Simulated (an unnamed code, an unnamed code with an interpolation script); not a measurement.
Rows from a G0W0 calculation on NaTaO3 (P4/mbm) (unnamed code; G0W0 on LDA, plane waves, PAW; PAW set soft_1; 4×4×4 mesh, 505 empty bands, screening to 150 eV, PAW set soft_1 files), in eV. Spin-orbit coupling is left out.

```
row                       k  band   start       Σx  Σc at the solution      Vxc
  A  (0.000, 0.000, -0.500)    c1   9.760  -13.054              -4.682  -18.834
  B                       Γ    v1   7.185  -25.888               4.506  -20.944
  C                       Γ    v2   6.617  -26.805               4.382  -21.943
  D  (0.000, 0.000, -0.500)    v1   7.341  -26.119               4.484  -21.207
  E                       Γ    c1   9.591  -12.833              -4.608  -18.522
  F  (0.000, 0.000, -0.500)    c2  12.547  -15.420              -5.071  -21.684
```

Question: Work out each quasiparticle level and how far it moved.

The quasiparticle equation reads E = start + Σx + Σc(E) − Vxc.

```
row  E (eV)  shift (eV)
  A  10.857      +1.097
  B   6.747      −0.438
  C   6.136      −0.480
  D   6.914      −0.427
  E  10.672      +1.080
  F  13.741      +1.193
```

Limits: not at the basis limit; no spin-orbit coupling; coarse k mesh.

The run (unnamed code, G0W0, LDA, NaTaO3, 10 atoms, k-mesh 4×4×4, cutoff 420 eV, 505 empty bands, screening cutoff 150 eV, contour deformation) took 2.1 min on 1 × NVIDIA H100 80GB HBM3 (shared by up to 6 runs) with 2 threads of AMD EPYC 7R13 (Zen 3), shared host.

[Paths, hosts, dates, memory and timing lines, banners, echoed tables and standing remarks are left out of the program output.]

[Logs are printed without paths, hosts, clocks, repeated set-up lines and the standing remarks that a program may print on its own settings, such as how far it seeks lower states.]

[Runs of the session that timed out or met a known fault of the program may be left out.]

[Hosts, paths, dates, database ids (printed as entryN), source tags and the programs' standing remarks are cut or masked in the printed files.]
